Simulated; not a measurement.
# The (111) face of bcc Be (18-atom slab): surface electronic structure, part 2 of 3

Aim: the bands that angle-resolved photoemission would see on the (111) face of bcc Be (18-atom slab), and the vacuum level.

DFT, PBEsol, plane-wave PAW, default files, scalar-relativistic.

So far, work function, upper face (eV): step 2 (relaxing the atoms) 3.97.

## (3) Layer-resolved bands, DOS and potential

The main run: bands along the zone's path, each state's share in the top and middle regions, the DOS and the planar potential.

File input.yaml:

```yaml
crystal:
  lattice:
    - [3.5443612892, 0.0, 0.0]
    - [1.7721806446, 3.0695069167, 0.0]
    - [0.0, 0.0, 26.2993252155]
  atoms:
    - { symbol: Be, position: [0.0, 0.0, 0.7297691656] }
    - { symbol: Be, position: [0.3333333333, 0.3333333333, 0.7021744449] }
    - { symbol: Be, position: [0.6666666667, 0.6666666667, 0.6910818003] }
    - { symbol: Be, position: [0.0, 0.0, 0.6525889353] }
    - { symbol: Be, position: [0.3333333333, 0.3333333333, 0.6211087871] }
    - { symbol: Be, position: [0.6666666667, 0.6666666667, 0.5965656166] }
    - { symbol: Be, position: [0.0, 0.0, 0.568774551] }
    - { symbol: Be, position: [0.3333333333, 0.3333333333, 0.541264731] }
    - { symbol: Be, position: [0.6666666667, 0.6666666667, 0.51375491] }
    - { symbol: Be, position: [0.0, 0.0, 0.48624509] }
    - { symbol: Be, position: [0.3333333333, 0.3333333333, 0.458735269] }
    - { symbol: Be, position: [0.6666666667, 0.6666666667, 0.431225449] }
    - { symbol: Be, position: [0.0, 0.0, 0.4034343834] }
    - { symbol: Be, position: [0.3333333333, 0.3333333333, 0.3788912129] }
    - { symbol: Be, position: [0.6666666667, 0.6666666667, 0.3474110647] }
    - { symbol: Be, position: [0.0, 0.0, 0.3089181997] }
    - { symbol: Be, position: [0.3333333333, 0.3333333333, 0.2978255551] }
    - { symbol: Be, position: [0.6666666667, 0.6666666667, 0.2702308344] }
kpoints:
  mp_grid: { grid: [12, 12, 1] }
scf:
  occupations: { method: fermi_dirac, width: 0.05 }
  n_extra_bands: 14
hamiltonian:
  xc: pbesol
  pseudopotentials: { kind: paw }
output:
  forces: true
  write_potential: true
  volumetric_format: []
  efg: { contact_densities: true }
  dos:
    projected:
      site_lists:
        layer_1: [0]
        layer_2: [1]
        layer_3: [2]
        middle: [7, 8, 9, 10]
        other_layers: [3, 4, 5, 6, 11, 12, 13, 14, 15, 16, 17]
    de: 0.05
    e_range: [-30, 12]
    method: { smearing: { sigma: 0.15, scheme: gaussian } }
  eigenstates:
    kpoints:
      - [-0.33333333, 0.33333333, 0.0]
      - [-0.375, 0.3125, 0.0]
      - [-0.41666667, 0.29166667, 0.0]
      - [-0.45833333, 0.27083333, 0.0]
      - [0.5, 0.25, 0.0]
      - [0.45833333, 0.22916667, 0.0]
      # [... 30 more points ...]
      - [-0.375, 0.25, 0.0]
      - [-0.35416667, 0.29166667, 0.0]
    e_range: [-8.0, 4.0]
    unfold:
      supercell_matrix: [[1, 0, 0], [0, 1, 0], [0, 0, 1]]
      layers:
        axis: 3
        edges: [0.114071, 0.362451, 0.451858, 0.548142, 0.637549, 0.885929]
```

Command:

```bash
$ dft run input.yaml --threads 2 --pin off --max-ram 4096MiB --backend cpu --events-out ev --progress --plain --runs-dir out
```

Numbers of over 12 decimals in the logs are rounded to 6 here.

What it wrote:

```text
[...]
Crystal: 18 atoms, lattice volume = 286.122 Å³
Basis set: ecut = 420 eV, 5541 PW (Γ), exchange–correlation on 48×48×360 points (8 copies of the dense FFT grid, shifted against one another)
Bands: 32, of which v1, the nominal top of the filled ones, is band 18 counted from 1 (17 counted from 0)
Symmetry: 12 space group operations
[...]
k-points: 19 of 144
[...]
SCF iter   1: F=—  HF=-1621.718077 eV  |F-HF|=—  |Δ(HF+E_count)|=         —  Δρ=2.69e-3  dr2=1.06e-1  ethr=1.77e-3  ⟨swp⟩=12.9  Hψ=5643  notcnv=0  defer=51
[...]
SCF iter   6: F=-1621.703113 eV  HF=-1621.703113 eV  |F-HF|=1.26e-7  |Δ(HF+E_count)|=   1.14e-6  Δρ=3.39e-6  dr2=5.67e-8  ethr=2.78e-10  ⟨swp⟩=24.3  Hψ=6707  notcnv=0
SCF 1 converged in 6 iterations: F = -1621.703113 eV  dr2 = 5.67e-8
[...]
NSCF: frozen V_eff on 38 k-points
[...]
SCF converged after 6 iterations
Free energy (F): -1621.703113 eV
[...]
Internal energy: -1621.677042 eV  (E = F + TS)
E sigma→0 (E₀):  -1621.690077 eV
Entropy (-TS):   -0.026071 eV (-1.448 meV/atom)
Fermi energy:    2.113059 eV
[...]
--- Forces (eV/Å), atoms counted from 1 ---
  atom   1  Be     0.00000000    -0.00000000    -0.01253484
  atom   2  Be     0.00000000    -0.00000000     0.01416790
  atom   3  Be    -0.00000000    -0.00000000    -0.00107294
  atom   4  Be    -0.00000000    -0.00000000     0.00792162
  atom   5  Be     0.00000000    -0.00000000     0.01842652
  atom   6  Be     0.00000000    -0.00000000     0.00510873
  atom   7  Be     0.00000000    -0.00000000     0.39924726
  atom   8  Be    -0.00000000    -0.00000000    -0.18552789
  atom   9  Be    -0.00000000     0.00000000    -0.11669625
  atom  10  Be     0.00000000    -0.00000000     0.11669625
  atom  11  Be     0.00000000     0.00000000     0.18552789
  atom  12  Be    -0.00000000     0.00000000    -0.39924726
  atom  13  Be     0.00000000     0.00000000    -0.00510873
  atom  14  Be     0.00000000     0.00000000    -0.01842652
  atom  15  Be    -0.00000000     0.00000000    -0.00792162
  atom  16  Be     0.00000000     0.00000000     0.00107294
  atom  17  Be    -0.00000000     0.00000000    -0.01416790
  atom  18  Be     0.00000000     0.00000000     0.01253484
  max |Σ_I F_I| component: 4.39e-17 eV/Å
--- PAW observables at the nuclei: V_zz in 10²¹ V/m², potentials from the cell's mean, atoms counted from 1 ---
  atom   1  Be V_zz =    +0.796261   η = 0.0000   by run symmetry: allowed
            electrostatic potential = -235.709955 V   contact ρ = 235.912726 e/Å³
  atom   2  Be V_zz =    +0.138156   η = 0.0000   by run symmetry: allowed
            electrostatic potential = -237.412099 V   contact ρ = 235.977130 e/Å³
  atom   3  Be V_zz =    +0.442735   η = 0.0000   by run symmetry: allowed
            electrostatic potential = -236.537172 V   contact ρ = 235.866140 e/Å³
  atom   4  Be V_zz =    -0.000258   η = 0.0000   by run symmetry: allowed
            electrostatic potential = -235.986734 V   contact ρ = 235.564299 e/Å³
  atom   5  Be V_zz =    -0.078230   η = 0.0000   by run symmetry: allowed
            electrostatic potential = -236.289179 V   contact ρ = 235.759890 e/Å³
  atom   6  Be V_zz =    +0.094192   η = 0.0000   by run symmetry: allowed
            electrostatic potential = -235.895353 V   contact ρ = 235.685105 e/Å³
  atom   7  Be V_zz =    +0.004570   η = 0.0000   by run symmetry: allowed
            electrostatic potential = -235.850964 V   contact ρ = 235.551882 e/Å³
  atom   8  Be V_zz =    -0.066914   η = 0.0000   by run symmetry: allowed
            electrostatic potential = -235.854781 V   contact ρ = 235.587554 e/Å³
  atom   9  Be V_zz =    -0.025665   η = 0.0000   by run symmetry: allowed
            electrostatic potential = -235.805183 V   contact ρ = 235.613767 e/Å³
  atom  10  Be V_zz =    -0.025665   η = 0.0000   by run symmetry: allowed
            electrostatic potential = -235.805183 V   contact ρ = 235.613767 e/Å³
  atom  11  Be V_zz =    -0.066914   η = 0.0000   by run symmetry: allowed
            electrostatic potential = -235.854781 V   contact ρ = 235.587554 e/Å³
  atom  12  Be V_zz =    +0.004570   η = 0.0000   by run symmetry: allowed
            electrostatic potential = -235.850964 V   contact ρ = 235.551882 e/Å³
  atom  13  Be V_zz =    +0.094192   η = 0.0000   by run symmetry: allowed
            electrostatic potential = -235.895353 V   contact ρ = 235.685105 e/Å³
  atom  14  Be V_zz =    -0.078230   η = 0.0000   by run symmetry: allowed
            electrostatic potential = -236.289179 V   contact ρ = 235.759890 e/Å³
  atom  15  Be V_zz =    -0.000258   η = 0.0000   by run symmetry: allowed
            electrostatic potential = -235.986734 V   contact ρ = 235.564299 e/Å³
  atom  16  Be V_zz =    +0.442735   η = 0.0000   by run symmetry: allowed
            electrostatic potential = -236.537172 V   contact ρ = 235.866140 e/Å³
  atom  17  Be V_zz =    +0.138156   η = 0.0000   by run symmetry: allowed
            electrostatic potential = -237.412099 V   contact ρ = 235.977130 e/Å³
  atom  18  Be V_zz =    +0.796261   η = 0.0000   by run symmetry: allowed
            electrostatic potential = -235.709955 V   contact ρ = 235.912726 e/Å³
--- Band table (eV; the first three rows and the last of 19) ---
  k-point 0: bands = [... 14 lower, 2.2478, 2.4465, 2.4465, 2.7455, 3.1859, 3.1859, 3.3261, 3.3261, ... 10 higher]
  k-point 1: bands = [... 14 lower, 2.0824, 2.5104, 2.5431, 2.8742, 3.0407, 3.1250, 3.3912, 3.7388, ... 10 higher]
  k-point 2: bands = [... 14 lower, 1.1396, 1.5582, 2.0902, 2.8049, 3.0873, 3.2983, 3.6090, 3.7333, ... 10 higher]
  k-point 18: bands = [... 14 lower, -2.0831, -0.3882, -0.3882, 0.8881, 1.0983, 3.6161, 3.6161, 4.3778, ... 10 higher]
```

The job ended after 25 s (2 threads of Arm Neoverse V1, shared host; peak memory 0.6 GiB; 49 s of CPU time).

The column dr2 measures how far the density is from self-consistency, as an energy; F and HF (Harris–Foulkes) agree once it is small.

This step gave:

| Item | Value |
| --- | --- |
| zero of energy | Fermi level |
| share of occupied states in no projected shell | 0.3708 of the occupied states in the window |
| DOS at the Fermi level | 3.014 states/eV/cell |

A(k,E), total over k along the path and E. Zero: Fermi level.

Values in eV⁻¹, 12 rows by 16 columns, each cell a mean:
```
2.33 2.11 2.07 2.54 4.07 3.81 4.30 4.13 3.18 2.29 2.53 2.34 2.29 3.31 2.73 2.40
2.04 2.01 1.98 2.07 2.68 4.29 4.28 4.08 3.66 3.24 3.06 2.92 2.84 2.85 2.06 2.00
0.24 0.30 0.65 1.47 1.72 2.96 4.94 4.48 2.53 2.32 2.64 2.56 2.52 1.03 0.33 0.25
0.37 0.98 1.67 1.13 1.41 2.27 4.09 3.15 2.14 1.35 1.26 1.91 2.05 1.72 0.83 0.36
1.87 1.31 0.55 1.11 1.98 3.18 2.67 3.17 2.72 2.00 1.86 1.22 0.86 0.77 1.47 1.87
1.28 1.22 1.70 2.09 2.77 2.26 0.59 1.31 2.54 2.34 1.95 1.93 2.03 1.85 1.35 1.29
1.20 1.76 2.06 2.75 3.13 1.81 1.05 1.15 2.49 2.76 2.40 2.19 2.24 2.33 1.72 1.21
2.10 2.08 2.80 3.29 2.34 0.46 0.29 0.32 1.03 2.69 2.50 2.10 2.05 1.99 1.97 2.00
2.63 2.99 3.24 2.58 0.75 0.88 0.96 0.95 0.76 1.39 2.19 2.31 2.18 2.62 3.04 2.58
3.30 3.20 2.69 1.36 1.00 0.77 0.53 0.60 0.90 1.24 1.66 1.95 1.65 1.89 3.01 3.36
3.58 3.25 1.72 0.78 0.28 0.44 0.67 0.59 0.32 0.41 1.68 1.90 2.23 2.34 2.95 3.53
3.51 1.98 0.98 0.54 0.93 0.88 0.75 0.80 0.93 0.80 0.70 2.10 2.28 2.42 2.30 3.42
```
Columns: k along the path (Å⁻¹) from 0 to 2.80; rows upwards: E (eV) from -7.7 to 2.65.

A(k,E), top over k along the path and E. Zero: Fermi level.

Values in eV⁻¹, 12 rows by 16 columns, each cell a mean:
```
0.56 0.47 0.47 0.45 0.66 0.96 1.31 1.15 0.64 0.53 0.59 0.53 0.53 0.69 0.52 0.57
0.75 0.72 0.65 0.58 0.52 0.81 1.27 1.05 0.74 0.71 0.71 0.72 0.69 0.62 0.71 0.74
0.08 0.10 0.19 0.40 0.42 0.63 1.15 0.99 0.52 0.46 0.55 0.56 0.56 0.28 0.11 0.08
0.14 0.35 0.52 0.30 0.40 0.68 0.52 0.63 0.63 0.37 0.29 0.44 0.49 0.54 0.30 0.14
0.75 0.48 0.16 0.28 0.63 0.77 0.40 0.54 0.78 0.57 0.53 0.35 0.25 0.24 0.55 0.75
0.41 0.39 0.49 0.69 0.82 0.27 0.08 0.13 0.48 0.69 0.61 0.59 0.62 0.55 0.43 0.42
0.37 0.51 0.65 0.84 0.58 0.33 0.30 0.30 0.40 0.64 0.64 0.65 0.70 0.70 0.49 0.37
0.35 0.45 0.76 0.72 0.34 0.12 0.08 0.09 0.18 0.52 0.49 0.42 0.43 0.47 0.46 0.34
0.62 0.78 0.71 0.30 0.14 0.26 0.29 0.29 0.21 0.18 0.49 0.41 0.31 0.42 0.64 0.58
0.96 0.73 0.32 0.19 0.24 0.19 0.13 0.15 0.22 0.24 0.27 0.48 0.35 0.36 0.68 0.96
0.81 0.50 0.23 0.16 0.06 0.11 0.17 0.15 0.08 0.08 0.24 0.41 0.65 0.68 0.72 0.84
0.36 0.37 0.27 0.12 0.20 0.19 0.16 0.17 0.20 0.17 0.17 0.40 0.58 0.58 0.43 0.38
```
Columns: k along the path (Å⁻¹) from 0 to 2.80; rows upwards: E (eV) from -7.7 to 2.65.

A(k,E), middle over k along the path and E. Zero: Fermi level.

Ten even steps from '_' (0.02 eV⁻¹) to '@' (1.64 eV⁻¹), each cell a mean:
```
--::::------==%%++::--==::--==::++::::----::......::**==----
::::::......::==##--==----::--++::::....::------==##==::::::
......__......::==@@::::----::==--::::::........--==........
________........::==##--==::====++**++==++======++::..______
____________........++##--++##==--::------------::__________
____________....__..::**==##==......::::::::::..____________
________....____....::--%%==::::....____..::::::::..________
______________..__..::--##==::::::....______________________
____________..__..::::==--**--::..........__________________
________....__..::..--==__..++::..................__________
..____........::::..**______--==::....::......__........__..
______........----##::......::==++--........::::::....______
____........--..==--__________::::==::............::::..____
..::....::==::--==..____________--::==--..........::::::::..
**----==--::::++::..____________..--::--==--::::........--**
..--::----::++--__________________::..::----======----==--..
::::--::::++++..__________________..--::::....----++--::::::
::--::--==++........____________....--::..::::......==::--::
==::::--##..________............______--::::....::::--==::==
::--==**......________________________::--..::......::++==::
--**##::______....________________....__::--..------::..----
@@++::..__________................______..--::..........::@@
```
Columns: k along the path (Å⁻¹) from 0 to 2.80; rows upwards: E (eV) from -7.7 to 2.65.

Peaks of A(k,E) at the labelled points: for each region the eleven nearest the zero at most, each over 6 % of that point's highest, and the highest may be left out; weight and spread sum the levels within three half widths or 0.3 eV, so near peaks share levels. Peaks of the spectral function, the first 40 of 84 rows:

```tsv
point	weight on	E (eV)	A (1/eV)	weight near the peak	rms spread of levels (eV)
K	total	-7.66	6.688	3	0.004
K	total	-6.9	6.889	3	0.003
K	total	-6.08	6.418	3	0.043
K	total	-5.26	6.178	3	0.051
K	total	-4.2	6.617	3	0.002
K	total	-2.5	4.401	2	0
K	total	-1.2	3.027	2	0.105
K	total	-1.06	3.017	2	0.105
K	total	1.5	4.479	2	0
K	total	2.26	4.634	2	0
K	top	-7.64	0.27	0.095	0.004
K	top	-6.9	1.102	0.475	0.002
K	top	-6.08	1.948	0.937	0.043
K	top	-5.26	1.804	0.895	0.052
K	top	-4.2	1.04	0.456	0.002
K	top	-2.5	1.407	0.643	0
K	top	-1.18	1.234	0.828	0.105
K	top	-1.04	1.237	0.828	0.105
K	top	1.5	1.685	0.768	0
K	top	2.26	1.179	0.511	0
K	middle	-7.66	3.046	1.422	0.004
K	middle	-6.9	0.619	0.212	0.002
K	middle	-6.08	1.289	0.62	0.044
K	middle	-5.26	0.684	0.296	0.042
K	middle	-4.2	1.726	0.798	0.002
K	middle	-2.5	0.412	0.183	0
K	middle	1.5	0.381	0.156	0
K	middle	2.26	0.949	0.404	0
Γ	total	-6.06	2.189	1	0
Γ	total	-4.56	2.202	1	0
Γ	total	-2.94	2.245	1	0
Γ	total	-1.14	2.954	1	0
Γ	total	-0.62	8.35	4	0.045
Γ	total	0.3	6.937	5	0.182
Γ	total	0.6	4.359	3	0.141
Γ	total	1.14	7.741	4	0.07
Γ	total	2.08	9.367	5	0.088
Γ	top	-6.06	0.544	0.249	0
Γ	top	-4.56	0.686	0.314	0
Γ	top	-2.94	0.664	0.301	0
```

The DOS has structure finer than the step of the table below, so its rows give means over 0.5 eV, whole bins alone (the curve runs from -13.3 to 3.17 eV). Peaks (eV: height): total -4.83: 6.30, -4.03: 5.59, -3.52: 5.55, -2.73: 7.03, 1.38: 7.89, 2.27: 8.45, 2.77: 5.92; Be 2s -8.43: 3.20, -7.53: 3.63, -6.83: 3.95, -5.72: 3.89, -4.83: 4.01, -4.12: 3.05, 1.38: 3.60; Be 2p* -3.52: 2.96, -2.73: 4.27, -1.82: 3.39, -0.42: 2.72, 1.38: 4.29, 2.27: 6.10, 2.77: 4.56.

* holds the states left over by the projection beside any projected weight of its own. DOS against E, zero at the Fermi level; means over each step; values in states/eV/cell:

```tsv
E (eV)	total	Be 2s	Be 2p*
-12.5	0	0	0
-12.0	0.00134	0.00132	1.3e-5
-11.5	0.323	0.320	0.00327
-11.0	0.696	0.688	0.00866
-10.5	1.19	1.17	0.0184
-10.0	1.54	1.51	0.0308
-9.5	1.78	1.74	0.0445
-9.0	2.17	2.10	0.0689
-8.5	2.74	2.63	0.116
-8.0	2.20	2.08	0.119
-7.5	3.37	3.13	0.236
-7.0	3.16	2.87	0.296
-6.5	3.06	2.67	0.388
-6.0	3.84	3.24	0.603
-5.5	4.10	3.16	0.941
-5.0	4.61	3.12	1.50
-4.5	4.61	2.66	1.94
-4.0	4.71	2.46	2.25
-3.5	4.58	2.15	2.43
-3.0	4.07	1.71	2.35
-2.5	5.52	1.96	3.56
-2.0	3.87	0.998	2.87
-1.5	2.15	0.491	1.66
-1.0	3.05	0.987	2.06
-0.5	3.23	1.06	2.17
0.0	2.56	0.681	1.88
0.5	2.30	0.754	1.55
1.0	4.62	1.94	2.67
1.5	6.62	3.05	3.57
2.0	5.73	1.86	3.87
2.5	6.02	1.43	4.59
```

Sums over each group's atoms; a table of it gives point samples, which can step over narrow peaks. Table of DOS of the group by E, zero at the Fermi level; values in states/eV:

```tsv
E (eV)	other layers: Be 2s	middle: Be 2s	layer 2: Be 2s	layer 3: Be 2s	layer 1: Be 2s
-13	0	0	0	0	0
-12	1.0e-4	1.3e-4	8.4e-7	1.3e-6	0
-11	0.315	0.337	0.00329	0.00510	7.1e-4
-10	0.929	0.468	0.0316	0.0444	0.00847
-9	1.35	0.546	0.0901	0.115	0.0315
-8	1.19	0.475	0.102	0.119	0.0467
-7	1.74	0.593	0.159	0.165	0.112
-6	2.02	0.661	0.203	0.204	0.170
-5	1.78	0.649	0.224	0.202	0.175
-4	1.62	0.393	0.167	0.195	0.252
-3	0.943	0.214	0.118	0.155	0.126
-2	0.614	0.173	0.106	0.0644	0.0459
-1	0.651	0.160	0.144	0.0456	0.0501
0	0.414	0.0958	0.0173	0.0439	0.126
1	1.04	0.550	0.0521	0.0185	0.278
2	1.23	0.343	0.0313	0.0764	0.0581
3	0.410	0.285	0.0268	0.0439	0.0304
```

This run's widths, added to any smearing of the DOS itself: Gaussian 0.45 eV, Lorentzian 0.2 eV plus 0.03 an eV of depth. Table of intensity by binding energy, zero at the Fermi level; values in % of the maximum within 13 eV:

```tsv
binding energy (eV)	21.2 eV	150 eV	900 eV	1486.7 eV	5950 eV
-1	2.55	1.91	1.73	1.72	1.70
0	30.6	19.1	16.2	16.0	15.6
1	56.6	36.1	31.4	31.1	30.7
2	72.3	42.4	36.6	36.3	35.8
3	88.9	69.1	62.4	61.9	61.1
4	95.0	85.2	79.3	78.8	78.0
5	94.6	98.5	95.7	95.5	95.1
6	81.8	96.4	96.8	96.8	96.8
7	70.2	86.6	88.8	89.0	89.4
8	57.0	71.7	74.8	75.2	75.7
9	47.1	59.6	63.4	63.8	64.5
10	31.8	40.1	44.0	44.4	45.2
11	14.0	20.2	22.6	22.9	23.4
12	-	4.70	5.18	5.23	5.32
13	-	1.83	1.96	1.98	2.00
```

Maxima picked by a test of local sharpness, so broad peaks and shoulders can be missing; peaks within 0.45 eV of a curve's cut are left out. Valence peaks, by row:

```tsv
photon energy (eV)	binding energy (eV)	height (% of the maximum within 13 eV)	main shell	its share (%)
21.2	6.7	73.29	Be 2s	90.46
21.2	5.6	87.39	Be 2s	82.55
21.2	4.75	99.22	Be 2s	70.61
21.2	2.65	100	Be 2p*	52.8
21.2	1	56.64	Be 2p*	59.07
21.2	0.5	58.07	Be 2p*	58.11
150	6.75	89.36	Be 2s	99.08
150	5.75	100	Be 2s	98.34
150	4.85	99.69	Be 2s	96.67
150	2.75	72.39	Be 2s	91.51
150	0.55	38.13	Be 2s	89.34
900	7.45	86.37	Be 2s	99.95
900	6.75	91.53	Be 2s	99.92
900	5.75	100	Be 2s	99.85
900	4.9	96.54	Be 2s	99.7
900	2.75	64.88	Be 2s	99.15
900	0.55	32.96	Be 2s	98.9
1487	7.45	86.68	Be 2s	99.97
1487	6.75	91.77	Be 2s	99.96
1487	5.75	100	Be 2s	99.92
1487	4.9	96.26	Be 2s	99.84
1487	2.75	64.29	Be 2s	99.53
1487	0.55	32.56	Be 2s	99.39
5950	7.45	87.17	Be 2s	99.99
5950	6.75	92.16	Be 2s	99.99
5950	5.75	100	Be 2s	99.98
5950	4.9	95.84	Be 2s	99.96
5950	2.75	63.47	Be 2s	99.89
5950	0.55	32.01	Be 2s	99.86
```

From the Fermi level. The planar mean, electrostatic potential by z:

```tsv
z (Å)	planar mean, electrostatic potential (eV)
0	3.97
1	3.97
2	3.97
3	3.97
4	3.96
5	3.88
6	2.90
7	-4.65
8	-10.2
9	-5.69
10	-7.66
11	-7.88
12	-7.80
13	-7.94
14	-7.94
15	-7.70
16	-8.34
17	-6.14
18	-8.06
19	-6.81
20	1.80
21	3.78
22	3.96
23	3.97
24	3.97
25	3.97
26	3.97
```

Sums over each group's atoms; left-over states aren't shared out by site. Site centres, by row:

```tsv
group	element	shell	occupied states	centre of occupied part (eV)	centre up to the window's top (eV)
layer 1	Be	2s	1.11	-4.498	-2.577
layer 2	Be	2s	1.313	-5.076	-4.491
layer 3	Be	2s	1.283	-5.474	-4.673
middle	Be	2s	5.046	-6.637	-5.032
other layers	Be	2s	13.89	-5.961	-4.598
```

The spectra weight each projected shell by its atomic cross section (Dirac–Hartree–Slater) and angular factor, for linear light with the analyser at 0° from the polarisation. Broadening, on top of any smearing of the DOS itself: a Gaussian of 0.45 eV and a Lorentzian of 0.2 eV plus 0.03 times the binding energy (full widths), Fermi edge at 20 K. Each atom is damped by exp[−depth/(λ cos θ)], θ = 0° from the normal, λ from the universal curve. Curves are cut 10 eV under the photon energy, above any shell that the free atom's threshold puts out of reach, or at the lower edge of the window: 11.2 eV at 21.2 eV, 13.3 eV at 150 eV, 13.3 eV at 900 eV, 13.3 eV at 1486.7 eV and 13.3 eV at 5950 eV. A star in tables and legends marks shells that hold the states left over by the projection (37.1 % of the filled ones), a stand-in for orbitals that the files don't project on. Dipole terms alone, which is rough above 3 keV; no background, satellites or final-state effects.

Share of each shell in the spectrum's area (%), by photon energy:

```tsv
shell	21.2 eV	150 eV	900 eV	1486.7 eV	5950 eV
Be 2s	69.9	96.3	99.7	99.8	100.0
Be 2p*	30.1	3.7	0.3	0.2	0.0
```

Cross sections used, in Mb an electron:

```tsv
shell	21.2 eV	150 eV	900 eV	1486.7 eV	5950 eV
Be 2s	0.70	0.021	2.0e-4	4.6e-5	6.0e-7
Be 2p*	0.45	0.0015	2.4e-6	3.4e-7	1.1e-9
```

(Part 2 of 3 ends here.)

[Logs are printed without paths, hosts, clocks, repeated set-up lines and the standing remarks that a program may print on its own settings, such as how far it seeks lower states.]

[Hosts, paths, dates, database ids (printed as entryN), source tags and the programs' standing remarks are cut or masked in the printed files.]

[Maps of the electrostatic potential energy from the program leave out the sawtooth potential of an applied field or a dipole correction, so their vacuum need not be flat; work functions include it.]
